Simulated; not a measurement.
# Magnetic state of FeC2S2N2 from several starts, part 2 of 2

Wanted: the moments of FeC2S2N2 and the energy of each order that was tried.

Plane-wave spin-polarised DFT; first run at PBEsol with U = 4.5 eV on Fe d; each input names its own settings.

So far, largest site moment (μB): step 2 (start 1: ferro +) 3.33; step 6 (run 5 (antiferro q=(1/2,1/2,0) +−)) 3.31; step 7 (start 6: antiferro q=(0,1/2,1/2) +−) 3.31; step 8 (start 7: antiferro q=(1/2,1/2,1/2) +−) 3.31; step 9 (start 8: antiferro q=(0,1/2,0) +−) 3.31.

## 10. Run 9 (antiferro q=(0,0,1/2) +−)

The same order again, its shells started from the orbital state of the lowest run.

Contents of input.yaml:

```yaml
crystal:
  lattice:
    - [5.315, -1.871, 0.0]
    - [5.315, 1.871, 0.0]
    - [-3.2006938032, 0.0, 11.913540833]
  atoms:
    - { symbol: Fe, position: [0.0, 0.0, 0.0], spin: 4.0 }
    - { symbol: Fe, position: [0.0, 0.0, 0.5], spin: -4.0 }
    - { symbol: C, position: [0.75861, 0.75861, 0.111] }
    - { symbol: C, position: [0.75861, 0.75861, 0.611] }
    - { symbol: C, position: [0.24139, 0.24139, 0.389] }
    - { symbol: C, position: [0.24139, 0.24139, 0.889] }
    - { symbol: S, position: [0.6103, 0.6103, 0.1334] }
    - { symbol: S, position: [0.6103, 0.6103, 0.6334] }
    - { symbol: S, position: [0.3897, 0.3897, 0.3666] }
    - { symbol: S, position: [0.3897, 0.3897, 0.8666] }
    - { symbol: "N", position: [0.85963, 0.85963, 0.08829] }
    - { symbol: "N", position: [0.85963, 0.85963, 0.58829] }
    - { symbol: "N", position: [0.14037, 0.14037, 0.41171] }
    - { symbol: "N", position: [0.14037, 0.14037, 0.91171] }
magnetization:
  spin_polarized: true
kpoints:
  mp_grid: { grid: [8, 8, 3] }
hamiltonian:
  xc: pbesol
  hubbard:
    occupation_matrices:
      a0_more:
        matrix:
          - [0.9948, 0.0012, 0.0, 0.0042, 0.0003]
          - [0.0012, 0.9922, -0.0006, -0.0035, -0.0007]
          - [0.0, -0.0006, 0.9913, 0.0006, -0.0011]
          - [0.0042, -0.0035, 0.0006, 0.9863, 0.0005]
          - [0.0003, -0.0007, -0.0011, 0.0005, 0.9927]
      a0_less:
        matrix:
          - [0.1042, -0.1561, -0.0357, 0.1769, -0.0575]
          - [-0.1561, 0.4192, 0.066, -0.3159, 0.1228]
          - [-0.0357, 0.066, 0.1367, -0.0838, -0.011]
          - [0.1769, -0.3159, -0.0838, 0.6063, -0.1664]
          - [-0.0575, 0.1228, -0.011, -0.1664, 0.0998]
    sites:
      - { site: 0, l: d, u_eff: 4.5, starting_ns: [{ spin: up, occupation_matrix: a0_more }, { spin: down, occupation_matrix: a0_less }] }
      - { site: 1, l: d, u_eff: 4.5, starting_ns: [{ spin: up, occupation_matrix: a0_less }, { spin: down, occupation_matrix: a0_more }] }
    projectors: ortho-atomic
scf:
  occupations: { method: fermi_dirac, width: 0.05 }
  lower_state_search: "off"
checkpoint:
  write: ground.run
  compress: false
  write_wavefunctions: false
  write_every: 100000
```

Started as:

```console
$ dft run input.yaml --threads 4 --pin off --max-ram 8192MiB --backend cpu --events-out ev --progress --plain --runs-dir out
```

Run time: 48 s. Hardware: 4 threads of Intel Xeon 6975P-C (Granite Rapids), shared host; peak memory 2.5 GiB; 3 min of CPU time.

The run ends antiferromagnetic, with moments up to 3.32 μB, 2.12 meV an atom below the first run in free energy.

It ends on the same state as the earlier run of this order.

## 11. Start 10: ferro +

An open shell under U can end in several orbital states, so this order is run again from the occupation matrices of the lowest run so far.

Contents of input.yaml:

```yaml
crystal:
  lattice:
    - [5.315, -1.871, 0.0]
    - [5.315, 1.871, 0.0]
    - [-1.6003469016, 0.0, 5.9567704165]
  atoms:
    - { symbol: Fe, position: [0.0, 0.0, 0.0], spin: 4.0 }
    - { symbol: C, position: [0.75861, 0.75861, 0.222] }
    - { symbol: C, position: [0.24139, 0.24139, 0.778] }
    - { symbol: S, position: [0.6103, 0.6103, 0.2668] }
    - { symbol: S, position: [0.3897, 0.3897, 0.7332] }
    - { symbol: "N", position: [0.85963, 0.85963, 0.17658] }
    - { symbol: "N", position: [0.14037, 0.14037, 0.82342] }
magnetization:
  spin_polarized: true
kpoints:
  mp_grid: { grid: [8, 8, 6] }
hamiltonian:
  xc: pbesol
  hubbard:
    occupation_matrices:
      a0_more:
        matrix:
          - [0.9948, 0.0012, 0.0, 0.0042, 0.0003]
          - [0.0012, 0.9922, -0.0006, -0.0035, -0.0007]
          - [0.0, -0.0006, 0.9913, 0.0006, -0.0011]
          - [0.0042, -0.0035, 0.0006, 0.9863, 0.0005]
          - [0.0003, -0.0007, -0.0011, 0.0005, 0.9927]
      a0_less:
        matrix:
          - [0.1042, -0.1561, -0.0357, 0.1769, -0.0575]
          - [-0.1561, 0.4192, 0.066, -0.3159, 0.1228]
          - [-0.0357, 0.066, 0.1367, -0.0838, -0.011]
          - [0.1769, -0.3159, -0.0838, 0.6063, -0.1664]
          - [-0.0575, 0.1228, -0.011, -0.1664, 0.0998]
    sites:
      - { site: 0, l: d, u_eff: 4.5, starting_ns: [{ spin: up, occupation_matrix: a0_more }, { spin: down, occupation_matrix: a0_less }] }
    projectors: ortho-atomic
scf:
  occupations: { method: fermi_dirac, width: 0.05 }
  lower_state_search: "off"
checkpoint:
  write: ground.run
  compress: false
  write_wavefunctions: false
  write_every: 100000
```

The job ended after 49 s (4 threads; peak memory 1.5 GiB).

The run ends ferromagnetic, with moments up to 3.32 μB, 1.99 meV an atom below the first run in free energy.

It lies 1.99 meV an atom below the earlier run of this order.

## 12. Energies of the orders

Lowest of the starts tried; no proof of the ground state. Ranking, by row:

```
                 typed order        final state  order kept  energy over the lowest (meV an atom)  energy (meV a magnetic atom)  largest moment (μB)  net moment (μB a cell)  atoms
  antiferro q=(1/2,1/2,0) +-  antiferromagnetic         yes                                     0                             0                3.308                       0     14
antiferro q=(1/2,1/2,1/2) +-  antiferromagnetic         yes                                 0.096                         0.671                3.308                       0     14
    antiferro q=(0,1/2,0) +-  antiferromagnetic         yes                                 1.413                         9.892                3.315                       0     14
  antiferro q=(0,1/2,1/2) +-  antiferromagnetic         yes                                 1.423                          9.96                3.315                       0     14
    antiferro q=(0,0,1/2) +-  antiferromagnetic         yes                                 3.213                         22.49                3.323                       0     14
                     ferro +      ferromagnetic         yes                                 3.346                         23.42                3.323                       4      7
```

## 13. Do the couplings give these energies?

Couplings from a run on the lowest state (constrained moments), for some of the shells:

```csv
pair,distance (Å),mean J (meV),range within the shell (meV)
Fe–Fe,3.74,0.579,0
Fe–Fe,5.63,-2.87,1.4
Fe–Fe,6.17,-0.00728,0
Fe–Fe,7.21,-0.00937,0
Fe–Fe,7.27,-0.0145,0
Fe–Fe,7.48,-0.157,0
Fe–Fe,7.73,0.00602,0.018
Fe–Fe,8.99,-0.0679,0
```

With E = −Σ J e·e over ordered pairs, summed pair by pair out to 11.45 Å, the orders cost (meV a magnetic atom):

```
                 typed order  self-consistent  from the couplings
  antiferro q=(1/2,1/2,0) +-              0.0                 0.0
antiferro q=(1/2,1/2,1/2) +-              0.7                 0.6
    antiferro q=(0,1/2,0) +-              9.9                11.2
  antiferro q=(0,1/2,1/2) +-             10.0                11.2
    antiferro q=(0,0,1/2) +-             22.5                22.8
                     ferro +             23.4                23.6
```

## 14. Summary of results

| Item | Value |
| --- | --- |
| lowest state found | antiferromagnetic (typed antiferro q=(1/2,1/2,0) +−) |
| largest site moment in that state | 3.31 μB |
| net moment a cell in that state | 0 μB |
| next state | antiferromagnetic, 0.671 meV a magnetic atom higher |

Of the runs that finished, the antiferromagnetic state from the start «antiferro q=(1/2,1/2,0) +−» lies lowest, with moments up to 3.31 μB, 0.67 meV a magnetic atom below the next, another antiferromagnetic state. The two lowest states lie so close that the mesh, the functional or spin–orbit coupling could swap them. The moments on Fe change by no more than 1 % between the orders, so they keep their size. Some runs did not keep the orbital occupations they were started from; how far that moves their energies was not tested. The couplings rank the orders as the self-consistent runs do; the largest miss is 1.32 meV, on an order at 9.89 meV.

What this leaves open: The k meshes of the cells are not all equivalent, which blurs small differences. Only the starts of this study were tried, which is no proof of the ground state: further patterns and wavevectors are not in the ranking. The cell is a database entry; whether it is the phase that this substance takes at low temperature was not checked, so the results belong to this structure alone. The program's own search for lower states was off in the run that this rests on.

[Logs and program files are shortened in this print: banners, set-up blocks, solver, clock and traceback lines can be left out without a mark of their own.]

[Logs are printed without paths, hosts, clocks, repeated set-up lines and the standing remarks that a program may print on its own settings, such as how far it seeks lower states.]

[Hosts, paths, dates, database ids (printed as entryN), source tags and the programs' standing remarks are cut or masked in the printed files.]

[Where a cell is said to come from a database of computed structures, the database is the Materials Project.]
